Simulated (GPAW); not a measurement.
# Ti K-edge XANES of LiTiO2 (R3m)

How does the Ti K edge of LiTiO2 (R3m) move when the bonds are compressed or stretched?

Method: X-ray absorption from dipole matrix elements to empty bands, plane-wave PAW LDA, in GPAW 26.7.0.

## 1. Starting point

Symmetry: R3m, No. 160, trigonal system. Conventional cell: a = 2.917 Å, b = 2.917 Å, c = 15.678 Å, α = 90.00°, β = 90.00°, γ = 120.00°. Nearest to Ti lie 6 O at 2.06 to 2.07 Å. Nearest to O lie 3 Ti at 2.07 Å and 3 Li at 2.13 Å. O has 3 Ti at 2.06 Å and 3 Li at 2.28 Å nearest. Li has 6 O at 2.13 to 2.28 Å nearest. Farther neighbours and most contacts between anions are not listed.

## 2. The field without a hole

The ground state comes first: it tells whether the system has a gap, which decides how the excited electron is treated.

scf.py reads:

```python
import numpy as np
from ase import Atoms
from ase.parallel import parprint, paropen
from gpaw import GPAW, PW, FermiDirac, Mixer, MixerDif, setup_paths
from gpaw.test import gen
setup_paths.insert(0, '.')
gen('Ti', name='nch1s', xcname='LDA', corehole=(1, 0, 0), write_xml=True)
from gpaw.mpi import world
world.barrier()

atoms = Atoms('TiO2Li',
    cell=[[1.45871281, 0.84218824, 5.22609084],
     [-1.45871281, 0.84218824, 5.22609084],
     [0, -1.68437647, 5.22609084]],
    scaled_positions=[[0.001256, 0.001256, 0.001256],
     [0.411449, 0.411449, 0.411449],
     [0.592647, 0.592647, 0.592647],
     [0.827982, 0.827982, 0.827982]],
    pbc=True)
atoms.calc = calc = GPAW(legacy_gpaw=True, mode=PW(500), xc='LDA', setups={0: 'nch1s'},
    kpts={'size': (10, 10, 10), 'gamma': True}, occupations=FermiDirac(0.05),
    charge=0, mixer=Mixer(0.1, 5, 50), maxiter=150,
    convergence={'density': 0.0001}, txt='scf.txt')
energy = atoms.get_potential_energy() + calc.get_reference_energy()
ef = calc.get_fermi_level()
out = dict(energy=energy, fermi=ef, forces=atoms.get_forces().tolist())
parprint(f'all-electron energy {energy:.4f} eV, Fermi level {ef:.4f} eV')
ev = np.array([[calc.get_eigenvalues(k, s) for k in range(len(calc.get_ibz_k_points()))] for s in range(calc.get_number_of_spins())])
out['homo'], out['lumo'], out['counts'] = ev[ev < ef].max(), ev[ev > ef].min(), sorted(set((ev < ef).sum((0, 2)).tolist()))
out['filled'] = (ev[:, 0] < ef).sum(1).tolist()
import json
with paropen('out.json', 'w') as f:
    json.dump(out, f)
```

On the command line:

```sh
OMP_NUM_THREADS=1 mpirun -n 2 gpaw python scf.py
```

Numbers of over 12 decimals in the logs are rounded to 6 here.

What it wrote:

```text
Input parameters:
  convergence: {density: 0.0001}
  kpts: {gamma: True,
         size: (10, 10, 10)}
  maxiter: 150
  mixer: {backend: pulay,
          beta: 0.1,
          method: separate,
          nmaxold: 5,
          weight: 50}
  mode: {ecut: 500.0,
         name: pw}
  occupations: {fixmagmom: False,
                name: fermi-dirac,
                width: 0.05}
  setups: {0: nch1s}

Initialize ...

[... PAW data sets ...]

Reference energy: -27429.373985  # eV

Spin-paired calculation

[... convergence settings ...]
Symmetries present (total): 2
  [... symmetry matrices ...]

1000 k-points: 10 x 10 x 10 Monkhorst-Pack grid + [1/20,1/20,1/20]
282 k-points in the irreducible part of the Brillouin zone
       k-points in crystal coordinates                weights
   0:     0.00000000    0.00000000    0.00000000          1/1000
   1:     0.00000000    0.00000000    0.10000000          2/1000
   2:     0.00000000    0.00000000    0.20000000          2/1000
   3:     0.00000000    0.00000000    0.30000000          2/1000
   4:     0.00000000    0.00000000    0.40000000          2/1000
   5:     0.00000000    0.00000000    0.50000000          1/1000
   6:     0.10000000   -0.10000000    0.00000000          2/1000
   7:     0.10000000   -0.10000000    0.10000000          4/1000
   8:     0.10000000   -0.10000000    0.20000000          4/1000
   9:     0.10000000   -0.10000000    0.30000000          4/1000
          ...
 281:     0.50000000    0.50000000    0.50000000          1/1000

Wave functions: Plane wave expansion
  Cutoff energy: 500.000 eV
  Number of coefficients (min, max): 964, 994
  Pulay-stress correction: 0.000000 eV/Ang^3 (de/decut=0.000000)
  Using FFTW library
  Wavefunction extrapolation:
    Improved wavefunction reuse through dual PAW basis

Occupation numbers: Fermi-Dirac:
  width: 0.0500  # eV

Eigensolver
   Davidson(niter=2)

Densities:
  Coarse grid: 30*30*30 grid
  Fine grid: 60*60*60 grid
  Total Charge: 0.000000

Density mixing:
  Method: separate
  Backend: pulay
  Linear mixing parameter: 0.1
  old densities: 5
  Width of damping distribution: 1.1
  Damping of long wavelength oscillations: 50

[... Hamiltonian set-up ...]
Number of atoms: 4
Number of atomic orbitals: 25
Number of bands in calculation: 19
Number of valence electrons: 25
Bands to converge: occupied

... initialized

Initializing position-dependent things.

Density initialized from atomic densities
Creating initial wave functions:
  19 bands from LCAO basis set

       Li

       O

       O

       Ti

Atomic positions and initial magnetic moments

Positions:
   0 Ti     0.000000    0.000000    0.019692    ( 0.0000,  0.0000,  0.0000)
   1 O      0.000000    0.000000    6.450810    ( 0.0000,  0.0000,  0.0000)
   2 O     -0.000000    0.000000    9.291681    ( 0.0000,  0.0000,  0.0000)
   3 Li    -0.000000    0.000000   12.981327    ( 0.0000,  0.0000,  0.0000)

Unit cell:
           periodic     x           y           z      points  spacing
  1. axis:    yes    1.458713    0.842188    5.226091    30     0.0831
  2. axis:    yes   -1.458713    0.842188    5.226091    30     0.0831
  3. axis:    yes    0.000000   -1.684376    5.226091    30     0.0831

  Lengths:   5.490824   5.490824   5.490824
  Angles:   30.812791  30.812791  30.812791

Effective grid spacing dv^(1/3) = 0.1126

iter:   1   -33.742652
iter:   2   -32.213189   -1.12  -0.99
iter:   3   -31.253271   -1.01  -1.12
iter:   4   -31.253566   -2.44  -1.43
iter:   5   -31.208338   -2.04  -1.43
iter:   6   -31.195937   -2.38  -2.05
iter:   7   -31.186864   -3.04  -2.26
iter:   8   -31.186872c  -3.65  -2.69
iter:   9   -31.185770c  -3.98  -2.74
iter:  10   -31.185739c  -4.74  -3.27
iter:  11   -31.185730c  -5.77  -3.30
iter:  12   -31.185714c  -5.29  -3.36
iter:  13   -31.185715c  -6.38  -3.88
iter:  14   -31.185715c  -6.74  -4.05c
iter:  15   -31.185715c  -7.72c -4.48c

Converged after 15 iterations.

Dipole moment: (-0.000000, 0.000000, 4.524852) |e|*Ang

Energy contributions relative to reference atoms: (reference = -27429.373985)

Kinetic:        +21.231679
Potential:      -23.368096
External:        +0.000000
XC:             -29.081321
Entropy (-ST):   -0.015814
Local:           +0.039931
SIC:             +0.000000
--------------------------
Free energy:    -31.193622
Extrapolated:   -31.185715

Showing only first 2 kpts
 Kpt  Band  Eigenvalues  Occupancy
  0    10      4.02502    2.00000
  0    11      4.02502    2.00000
  0    12      7.92830    0.00239
  0    13      7.92832    0.00239

  1    10      3.83182    2.00000
  1    11      3.87661    2.00000
  1    12      7.84869    0.01171
  1    13      8.10860    0.00007

Fermi level: 7.59197

No gap
No difference between direct/indirect transitions

Forces in eV/Ang:
  0 Ti    0.00000    0.00000    0.03565
  1 O     0.00000    0.00001   -0.41940
  2 O     0.00000   -0.00001    0.43717
  3 Li    0.00000   -0.00000   -0.05818
Scalar-relativistic atomic LDA calculation for Ti (Titanium, Z=22)
Core hole in 1s state (1s occupation: 2.0)
600 radial gridpoints.
|------------------------------------------------|
|------------------------------------------------|
[... the atom generator's iteration count ...]

Energy contributions:
-------------------------
Kinetic:     +858.169401
XC:           -40.035523
Potential:  -1669.760805
-------------------------
Total:       -851.626927

state      eigenvalue         ekin         rmax
-----------------------------------------------
1s^2.0 :  -178.412898   235.142209        0.046
2s^2.0 :   -19.674824    40.676506        0.270
2p^6.0 :   -16.315972    39.591103        0.219
3s^2.0 :    -2.287902     8.427789        0.869
3p^6.0 :    -1.425558     7.161594        0.900
3d^2.0 :    -0.164024     3.704740        0.977
4s^2.0 :    -0.168799     0.875365        2.882
4p^0.0 :    -0.056429     0.465286        3.811
-----------------------------------------------
(units: Bohr and Hartree)

Generating PAW setup
Kinetic energy of the core from tauc = 793.509929
Cutoffs:
rc(s)=2.400
rc(p)=2.000
rc(d)=2.000
rc(vbar)=1.800
rc(comp)=2.300
rc(nct)=2.400

Kinetic energy of the core states: 789.184048
Charge: 0.0
Core electrons: 10.0
Valence electrons: 12.0
Pseudo-core charge: 0.000001
Shape function alpha=1.890
Pseudo-electron charge 6.382666
state    eigenvalue         norm
--------------------------------
3s(2) :    -2.287902     0.302066
4s(2) :    -0.168799     0.990650
3p(6) :    -1.425558     0.436626
4p(0) :    -0.056429     0.981035
3d(2) :    -0.164024     0.588737
*d    :     0.835976
--------------------------------

Diagonalizing with gridspacing h=0.050

state   all-electron     PAW
-------------------------------
3s:      -2.287902    -2.288205
3p:      -1.425558    -1.426242
3d:      -0.164024    -0.164519
*f:                    0.065395
-------------------------------
all-electron energy -27460.5597 eV, Fermi level 7.5920 eV
```

Wall time 2.2 min (2 MPI ranks of Arm Neoverse V2, shared host); peak memory 0.3 GiB.

The mesh shows no gap, so the system is treated as a metal and the core electron is put at the Fermi level (neutral cell).

## 3. Supercell without a hole, the energy reference

The photon energy needs a difference of total energies, so the cell and mesh of the coming hole run are first run without a hole.

scf.py: that of step 2 with these lines changed.

```diff
@@ -10,13 +10,25 @@
 
-atoms = Atoms('TiO2Li',
-    cell=[[1.45871281, 0.84218824, 5.22609084],
-     [-1.45871281, 0.84218824, 5.22609084],
-     [0, -1.68437647, 5.22609084]],
-    scaled_positions=[[0.001256, 0.001256, 0.001256],
-     [0.411449, 0.411449, 0.411449],
-     [0.592647, 0.592647, 0.592647],
-     [0.827982, 0.827982, 0.827982]],
+atoms = Atoms('Ti4O8Li4',
+    cell=[[-5.83485126, 0, 0],
+     [2.91742563, -5.05312942, 0],
+     [2.91742563, -1.68437647, 5.22609084]],
+    scaled_positions=[[0.001256, 0.998744, 0.003768],
+     [0.501256, 0.498744, 0.003768],
+     [0.501256, 0.998744, 0.003768],
+     [0.001256, 0.498744, 0.003768],
+     [0.411449, 0.588551, 0.234347],
+     [0.911449, 0.088551, 0.234347],
+     [0.911449, 0.588551, 0.234347],
+     [0.411449, 0.088551, 0.234347],
+     [0.592647, 0.407353, 0.777941],
+     [0.092647, 0.907353, 0.777941],
+     [0.092647, 0.407353, 0.777941],
+     [0.592647, 0.907353, 0.777941],
+     [0.827982, 0.172018, 0.483946],
+     [0.327982, 0.672018, 0.483946],
+     [0.327982, 0.172018, 0.483946],
+     [0.827982, 0.672018, 0.483946]],
     pbc=True)
 atoms.calc = calc = GPAW(legacy_gpaw=True, mode=PW(500), xc='LDA', setups={0: 'nch1s'},
-    kpts={'size': (10, 10, 10), 'gamma': True}, occupations=FermiDirac(0.05),
+    kpts={'size': (4, 4, 4), 'gamma': True}, occupations=FermiDirac(0.1),
     charge=0, mixer=Mixer(0.1, 5, 50), maxiter=150,
```

What it wrote:

```text
Input parameters:
  convergence: {density: 0.0001}
  kpts: {gamma: True,
         size: (4, 4, 4)}
  maxiter: 150
  mixer: {backend: pulay,
          beta: 0.1,
          method: separate,
          nmaxold: 5,
          weight: 50}
  mode: {ecut: 500.0,
         name: pw}
  occupations: {fixmagmom: False,
                name: fermi-dirac,
                width: 0.1}
  setups: {0: nch1s}

Initialize ...

[...]
<dir> UserWarning: Initial realspace grid (32,32,35) inconsistent with symmetries.
  warnings.warn(
<dir> UserWarning: Using symmetrized grid: (35,35,35).

  warnings.warn('Using symmetrized grid: ({},{},{}).\n'.format(*N_c))
<dir> UserWarning: Initial realspace grid (32,32,35) inconsistent with symmetries.
  warnings.warn(
<dir> UserWarning: Using symmetrized grid: (35,35,35).

  warnings.warn('Using symmetrized grid: ({},{},{}).\n'.format(*N_c))
all-electron energy -109842.2814 eV, Fermi level 7.5153 eV
[key lines of the parts left out:]
Converged after 19 iterations.
Dipole moment: (-4.409685, 2.545932, -2.317768) |e|*Ang
Free energy:   -124.890648
Fermi level: 7.51527
```

Elapsed: 2.1 min, on 2 MPI ranks; peak memory 0.4 GiB.

Reference energy: -109842.281 eV with the cores included.

(Continued in part 2 of 4.)

[Banner, clock and machine lines of the logs are left out without a mark of their own.]

[Logs are printed without paths, hosts, clocks, repeated set-up lines and the standing remarks that a program may print on its own settings, such as how far it seeks lower states.]

[Hosts, paths, dates, database ids (printed as entryN), source tags and the programs' standing remarks are cut or masked in the printed files.]

[Lists of maxima count a maximum above −3 eV only where it reaches 4 % of the highest in the window and stands out from its surroundings by 2 % of it (1.5 % where it reaches 55 %); shoulders and weaker maxima are passed over, and of the rest the first, up to two pre-edge ones and the few strongest are named.]
